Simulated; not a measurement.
# Where Ga_i (6-fold void) puts its levels in the gap of AlGaN2 (P3m1)

Wanted: the transition levels of a self-interstitial in AlGaN2 (P3m1), from a cell of 72 host atoms with 1 Ga put in.

Method: place-levels on PBEsol runs: charge-transition levels and formation energies with image-charge correction and potential alignment at the atomic sites.

### 1. Set-up

The cell holds 73 atoms: 18 Al, 19 Ga and 36 N. Its edges and angles: a = 9.440 Å, b = 9.440 Å, c = 10.193 Å, α = 90.0°, β = 90.0°, γ = 120.0°. It derives from AlGaN2 (space group P3m1). Nearest the centre at fractional (0.111, 0.222, 0.152): Ga73 at 0.00 Å, N51 at 2.06 Å, N3 at 2.06 Å, N11 at 2.06 Å, Ga50 at 2.07 Å, Ga2 at 2.07 Å, Ga10 at 2.07 Å, Al5 at 2.39 Å.

Structure file:

```xyz
73
Lattice="9.4401 0.0000 0.0000 -4.7200 8.1753 0.0000 0.0000 0.0000 10.1926" Properties=species:S:1:pos:R:3 pbc="T T T"
Al    0.0000    0.0000    5.0939
Ga    1.5733    0.9084    2.5339
N     1.5733    0.9084    0.5736
N     0.0000    0.0000    3.1959
Al    0.0000    0.0000   10.1902
Ga    1.5733    0.9084    7.6302
N     1.5733    0.9084    5.6700
N     0.0000    0.0000    8.2923
Al   -1.5733    2.7251    5.0939
Ga    0.0000    3.6335    2.5339
N     0.0000    3.6335    0.5736
N    -1.5733    2.7251    3.1959
Al   -1.5733    2.7251   10.1902
Ga    0.0000    3.6335    7.6302
N     0.0000    3.6335    5.6700
N    -1.5733    2.7251    8.2923
Al   -3.1467    5.4502    5.0939
Ga   -1.5733    6.3586    2.5339
N    -1.5733    6.3586    0.5736
N    -3.1467    5.4502    3.1959
Al   -3.1467    5.4502   10.1902
Ga   -1.5733    6.3586    7.6302
N    -1.5733    6.3586    5.6700
N    -3.1467    5.4502    8.2923
Al    3.1467    0.0000    5.0939
Ga    4.7200    0.9084    2.5339
N     4.7200    0.9084    0.5736
N     3.1467    0.0000    3.1959
Al    3.1467    0.0000   10.1902
Ga    4.7200    0.9084    7.6302
N     4.7200    0.9084    5.6700
N     3.1467    0.0000    8.2923
Al    1.5733    2.7251    5.0939
Ga    3.1467    3.6335    2.5339
N     3.1467    3.6335    0.5736
N     1.5733    2.7251    3.1959
Al    1.5733    2.7251   10.1902
Ga    3.1467    3.6335    7.6302
N     3.1467    3.6335    5.6700
N     1.5733    2.7251    8.2923
Al    0.0000    5.4502    5.0939
Ga    1.5733    6.3586    2.5339
N     1.5733    6.3586    0.5736
N     0.0000    5.4502    3.1959
Al    0.0000    5.4502   10.1902
Ga    1.5733    6.3586    7.6302
N     1.5733    6.3586    5.6700
N     0.0000    5.4502    8.2923
Al    6.2934    0.0000    5.0939
Ga    7.8667    0.9084    2.5339
N     7.8667    0.9084    0.5736
N     6.2934    0.0000    3.1959
Al    6.2934    0.0000   10.1902
Ga    7.8667    0.9084    7.6302
N     7.8667    0.9084    5.6700
N     6.2934    0.0000    8.2923
Al    4.7200    2.7251    5.0939
Ga    6.2934    3.6335    2.5339
N     6.2934    3.6335    0.5736
N     4.7200    2.7251    3.1959
Al    4.7200    2.7251   10.1902
Ga    6.2934    3.6335    7.6302
N     6.2934    3.6335    5.6700
N     4.7200    2.7251    8.2923
Al    3.1467    5.4502    5.0939
Ga    4.7200    6.3586    2.5339
N     4.7200    6.3586    0.5736
N     3.1467    5.4502    3.1959
Al    3.1467    5.4502   10.1902
Ga    4.7200    6.3586    7.6302
N     4.7200    6.3586    5.6700
N     3.1467    5.4502    8.2923
Ga    0.0000    1.8167    1.5518
```

The host's dielectric constants go in as inputs: (5.11, 5.11, 5.28) for the electrons alone, (9.11, 9.11, 10.27) with the ions, from a response run on this crystal (DFPT, PBEsol) at that run's own cell.

The cell's shortest repeat is 9.4 Å.

### 2. The runs of each charge state

A transition level is the Fermi level at which two charge states cost the same, so each charge needs its own total energy, at its own relaxed structure.

Random displacements of about 0.05 Å break the site symmetry at the start, so that the relaxation can reach a distorted minimum if there is one. Forces are taken at one point at (¼, ¼, ¼). The cell holds 1 electron fewer than the neutral one, with a uniform background that keeps it neutral on the whole.

The sampling was tested on the host first: at the k-points planned (1x1x1 shifted 0.25 0.25 0.25) its energy lies -0.020 eV an atom from the dense-mesh value, under the bound of 0.02 eV set for this test; that bounds the host's error, not the defect's.

One of the inputs; charge, spin and start change from state to state.

qp1.relax/input.yaml

```yaml
crystal:
  lattice:
    - [3.14668549, 0.0, 0.0]
    - [-1.57334275, 2.72510957, 0.0]
    - [0.0, 0.0, 5.09631801]
  atoms:
    - { symbol: Al, position: [0.0, 0.0, 0.99952902] }
    - { symbol: Ga, position: [0.66666667, 0.33333333, 0.4972043] }
    - { symbol: "N", position: [0.66666667, 0.33333333, 0.11255905] }
    - { symbol: "N", position: [0.0, 0.0, 0.62710764] }
  supercell: [3, 3, 2]
  defects:
    - { interstitial: { symbol: Ga, position: [0.111111, 0.222222, 0.152244] } }
total_charge: 1
basis:
  ecutwfc: 420
  xc_grid: 2
hamiltonian:
  xc: pbesol
kpoints:
  mp_grid: { grid: [1, 1, 1], shift: [0.25, 0.25, 0.25] }
scf:
  occupations: { method: fixed }
  max_iter: 80
output:
  forces: true
  charged_corrections: { epsilon: [5.11, 5.11, 5.28], static_epsilon: [9.11, 9.11, 10.27] }
relax:
  f_tol: 0.02
  max_steps: 80
  random_displacement: { amplitude: 0.05, seed: 457 }
checkpoint:
  write: "../qp1.relax.run"
  compress: false
  write_wavefunctions: true
  write_every: 100000
```

On the command line:

```bash
> dft run input.yaml --threads 4 --pin off --max-ram 7536MiB --backend cpu --events-out ev --progress --plain --runs-dir out
```

The relaxed structure is kept and the sampling changed to a 2×2×2 shifted mesh.

The run of this state that the levels use, under PBEsol:

qp1.point/input.yaml

```yaml
crystal:
  checkpoint: "../qp1.relax.run"
  host: checkpoint
total_charge: 1
basis:
  ecutwfc: 420
  xc_grid: 2
hamiltonian:
  xc: pbesol
kpoints:
  mp_grid: { grid: [2, 2, 2], shift: [0.5, 0.5, 0.5] }
scf:
  occupations: { method: fermi_dirac, width: 0.01 }
  max_iter: 80
output:
  forces: true
  eigenvalues: true
  charged_corrections:
    epsilon: [5.11, 5.11, 5.28]
    static_epsilon: [9.11, 9.11, 10.27]
    defect_position: [0.111111, 0.222222, 0.152244]
  eigenstates: { localisation: true }
  populations: true
  band_densities: [{ bands: [v1, v1] }, { bands: [c1, c1] }]
  write_density: true
  write_potential: true
  volumetric_format: npy
  elf: true
checkpoint:
  read: "../qp1.relax.run"
  write: "../qp1.point.run"
  compress: false
  write_wavefunctions: false
  write_every: 100000
```

Relaxations under PBEsol at one point at (¼, ¼, ¼); times on 4 threads of Arm Neoverse V1, shared host:

```csv
charge,moment (μB),occupations,outcome,steps,largest displacement against the far atoms (Å),time
0,1,fixed,converged,12,0.53,4.7 min
+1,0,fixed,converged,11,0.66,2.2 min
+2,1,fixed,converged,9,0.66,3.8 min
+3,0,fixed,converged,8,0.30,99 s
```

Single points under PBEsol at a 2×2×2 shifted mesh; times on 4 threads of Arm Neoverse V1, shared host:

```csv
charge,moment (μB),occupations,outcome,time
0,1,fermi-dirac,converged,3.2 min
+1,0,fermi-dirac,converged,100 s
+2,1,fermi-dirac,converged,3.1 min
+3,0,fermi-dirac,converged,95 s
```

Distances (Å) from Ga73 to the nearest atoms after relaxation with PBEsol:

```csv
charge,moment (μB),1.,2.,3.,4.,5.,6.
0,1,N 2.02,N 2.03,N 2.28,Ga 2.32,Ga 2.32,Al 2.40
+1,0,N 1.90,N 2.14,N 2.14,Ga 2.26,Al 2.43,Al 2.43
+2,1,N 1.89,N 2.06,N 2.06,Ga 2.38,Ga 2.45,Ga 2.46
+3,0,N 1.95,N 1.95,N 1.95,Ga 2.38,Ga 2.39,Ga 2.39
```

### 3. Placing the levels, PBEsol

A charged cell interacts with its images and the background, and its potential has another zero than the host's. place-levels removes the first by a point-charge model, screened by the static dielectric constant since the ions have relaxed around the charge, and the second by comparing potentials at atoms far from the defect.

The host is a run of the defect-free crystal in the same cutoffs, grids and k-points, so that basis and sampling errors cancel in part in the differences. Its band edges come from a run of the primitive cell that searches the zone for them. The host is run in a cell of 36 atoms on a matching mesh. Chemical potentials are energies per atom of Ga (alpha-Ga (Cmce)), run with the same functional and cutoff.

levels.point.yaml

```yaml
host:
  run: host.point.run
  levels_from: { run: edges.point.run }
states: [q0_M1.point.run, qp1.point.run, qp2_M1.point.run, qp3.point.run]
geometry_from:
  q0_M1.point.run: q0_M1.relax.run
  qp1.point.run: qp1.relax.run
  qp2_M1.point.run: qp2_M1.relax.run
  qp3.point.run: qp3.relax.run
  host.point.run: host.relax.run
chemical_potentials:
  Ga:
    energy: -3743.200989
    dataset: "<sha256 of the dataset>"
epsilon: [5.11, 5.11, 5.28]
static_epsilon: [9.11, 9.11, 10.27]
vertical:
  - { from: qp1.point.run, to: qp1.point_neutral.run }
  - { from: qp2_M1.point.run, to: qp2_M1.point_neutral.run }
  - { from: qp3.point.run, to: qp3.point_neutral.run }
```

On the command line:

```bash
> dft place-levels levels.point.yaml -- --threads 4 --pin off --max-ram 7536MiB
```

Numbers of over 12 decimals in the logs are rounded to 6 here.

Output:

```text
[... repeated set-up lines and file paths are left out, and long positions are rounded to six places ...]
(+3/+2) 1.149 eV above the valence edge, 1.666 eV under the conduction edge
(+2/+1) 1.394 eV above the valence edge, 1.421 eV under the conduction edge
(+1/0) 3.187 eV above the valence edge (+3.339 eV without the band-filling correction), in the conduction band
formation energy of charge +3: +2.934 eV with the Fermi level at the valence edge
formation energy of charge +2: +4.083 eV with the Fermi level at the valence edge
formation energy of charge +1: +5.477 eV with the Fermi level at the valence edge
formation energy of charge 0: +8.664 eV with the Fermi level at the valence edge
vertical +1 to 0: no energy, since no alignment is typed
  the change from vertical[0].from (qp1.point.run) to vertical[0].to (qp1.point_neutral.run): by its potential at epsilon [5.11, 5.11, 5.28] it stands at 0.168 0.208 0.159, with an rms radius of about 4.4 Å (2.4 2.5 2.7 Å across the planes of the cell's [...]
vertical +2 to 0: no energy, since no alignment is typed
  the change from vertical[1].from (qp2_M1.point.run) to vertical[1].to (qp2_M1.point_neutral.run): by its potential at epsilon [5.11, 5.11, 5.28] it stands at 0.147 0.187 0.183, with an rms radius of about 3.7 Å (2.0 2.0 2.4 Å across the planes of the cell's [...]
vertical +3 to 0: no energy, since no alignment is typed
  the change from vertical[2].from (qp3.point.run) to vertical[2].to (qp3.point_neutral.run): by its potential at epsilon [5.11, 5.11, 5.28] it stands at 0.117 0.216 0.186, with an rms radius of about 3.7 Å (2.1 2.1 2.3 Å across the planes of the cell's [...]
  edges by pbesol of host.levels_from (edges.point.run), its mesh sampled to repeats of 30.58 Å (the valence edge +0.089 eV and the conduction edge -0.757 eV from those of the host's own run), gap 2.815 eV; the host is sampled to repeats of 18.88 Å
  the defect's cells are sampled to repeats of 18.88 Å, like sampling
  charge +3: -94283.4787 eV with its correction of +2.873 eV, at epsilon [9.11, 9.11, 10.27], aligned at sites: +0.2535 eV, mean over 36 atomic sites at or beyond 4.72 Å from the defect at [0.1111, 0.2222, 0.1522], with +0.000000 for the charge's moments and [...]
  charge +2: -94273.9130 eV with its correction of +1.460 eV, at epsilon [9.11, 9.11, 10.27], aligned at sites: +0.2608 eV, mean over 36 atomic sites at or beyond 4.72 Å from the defect at [0.1111, 0.2222, 0.1522], with +0.000000 for the charge's moments and [...]
  charge +1: -94264.1016 eV with its correction of +0.514 eV, at epsilon [9.11, 9.11, 10.27], aligned at sites: +0.2796 eV, mean over 36 atomic sites at or beyond 4.72 Å from the defect at [0.1111, 0.2222, 0.1522], with +0.000250 for the charge's moments and [...]
  charge 0: +0.000 eV for its dipole among its images, +0.042 omitted
  of states[3] (qp3.point.run): it parts from the run at its places by a charge that spreads by about 2.1 Å along one vector (1.4 Å or more is wide), by its potential at epsilon [5.11, 5.11, 5.28], taken for that of held ions (one typed too small widens it), [...]
  of states[2] (qp2_M1.point.run): it parts from the run at its places by a charge that spreads by about 2 Å along one vector (1.4 Å or more is wide), by its potential at epsilon [5.11, 5.11, 5.28], taken for that of held ions (one typed too small widens it), [...]
  of states[1] (qp1.point.run): it parts from the run at its places by a charge that spreads by about 2.5 Å along one vector (1.4 Å or more is wide), by its potential at epsilon [5.11, 5.11, 5.28], taken for that of held ions (one typed too small widens it), [...]
  of states[0] (q0_M1.point.run): a band-filling correction moves a carrier to the host's band edge, which changes its energy by -0.152 eV; [...]
  of vertical[0].from (qp1.point.run): its displacements don't fall off away from the defect: farther atoms stand 0.044 Å off the host's places. [...]
  of vertical[0].to (qp1.point_neutral.run): its displacements don't fall off away from the defect: farther atoms stand 0.044 Å off the host's places. [...]
  of vertical[1].from (qp2_M1.point.run): its displacements don't fall off away from the defect: farther atoms stand 0.04 Å off the host's places. [...]
  vertical[1].to (qp2_M1.point_neutral.run): levels filled in part (TS 0.003 eV): its energy is of no whole electron's
  of vertical[1].to (qp2_M1.point_neutral.run): its displacements don't fall off away from the defect: farther atoms stand 0.04 Å off the host's places. [...]
  of vertical[2].from (qp3.point.run): its displacements don't fall off away from the defect: farther atoms stand 0.046 Å off the host's places. [...]
  vertical[2].to (qp3.point_neutral.run): levels filled in part (TS 0.004 eV): its energy is of no whole electron's
  of vertical[2].to (qp3.point_neutral.run): its displacements don't fall off away from the defect: farther atoms stand 0.046 Å off the host's places. [...]
```

It took 0.57 s on 4 threads of Arm Neoverse V1, shared host.

Levels between the charges placed, in eV above the valence top:

```csv
,gap (eV),(+3/+2),(+2/+1),(+1/0)
PBEsol,2.82,1.15,1.39,3.19
```

Corrections by state:

```csv
charge,moment (μB),image terms and alignment (eV),band filling (eV),ε used,"over the lowest of its charge, as the program ranks them, band filling apart (eV)"
+3,0.0,2.873,-,"principal values (9.11, 9.11, 10.27)",0.000
+2,1.0,1.460,-,"principal values (9.11, 9.11, 10.27)",0.000
+1,0.0,0.514,-,"principal values (9.11, 9.11, 10.27)",0.000
0,1.0,0.000,-0.152,-,0.000
```

The charged structures listed were also run neutral, and place-levels reads from each pair, by the potential or the spins, how wide the charge is by which they differ; that can be the carrier of either run.

```csv
charge,rms radius (Å),spread where it is widest against the cell (Å),wide from (Å),reading
+3,3.7,2.07,1.42,wide
+2,3.7,1.98,1.42,wide
+1,4.4,2.48,1.42,wide
```

The neutral runs of these pairs need not share the spin of the lowest neutral state, and very wide values only mean spread over the cell.

From the program's caveats on the states, each cut to its opening words:

- charge +3: it parts from the run at its places by a charge that spreads by about 2.1 Å along one vector (1.4 Å or more is wide), by its potential at epsilon [5.11, 5.11, [...]
- charge +3: its alignment with the host at atomic sites is doubtful: the mean over the far sites moves by -0.0579 eV from their farther parts to their nearer, more than [...]
- charge +3: its displacements don't fall off away from the defect: farther atoms stand 0.046 Å off the host's places
- charge +2 (1 μB): it parts from the run at its places by a charge that spreads by about 2 Å along one vector (1.4 Å or more is wide), by its potential at epsilon [5.11, 5.11, [...]
- charge +2 (1 μB): its displacements don't fall off away from the defect: farther atoms stand 0.04 Å off the host's places
- charge +1: it parts from the run at its places by a charge that spreads by about 2.5 Å along one vector (1.4 Å or more is wide), by its potential at epsilon [5.11, 5.11, [...]
- charge +1: its displacements don't fall off away from the defect: farther atoms stand 0.044 Å off the host's places
- charge 0 (1 μB): a band-filling correction moves a carrier to the host's band edge, which changes its energy by -0.152 eV
- charge 0 (1 μB): its alignment with the host at atomic sites is doubtful: the mean over the far sites moves by -0.0530 eV from their farther parts to their nearer, more than [...]
- charge 0 (1 μB): its displacements don't fall off away from the defect: farther atoms stand 0.052 Å off the host's places

(Part 1 of 2 ends here.)

[Logs are printed without paths, hosts, clocks, repeated set-up lines and the standing remarks that a program may print on its own settings, such as how far it seeks lower states.]

[Hosts, paths, dates, database ids (printed as entryN), source tags and the programs' standing remarks are cut or masked in the printed files.]

[Where a table of states has a column of steps, it counts the stored structures, which are thinned; the runs took as many ionic steps or more.]

[A defect's name tells the site on which it was built; relaxed atoms can leave that site.]

[For some hosts the program warned that the k-mesh of the response run may be too coarse for force constants and the static dielectric constant; such warnings are not shown here.]
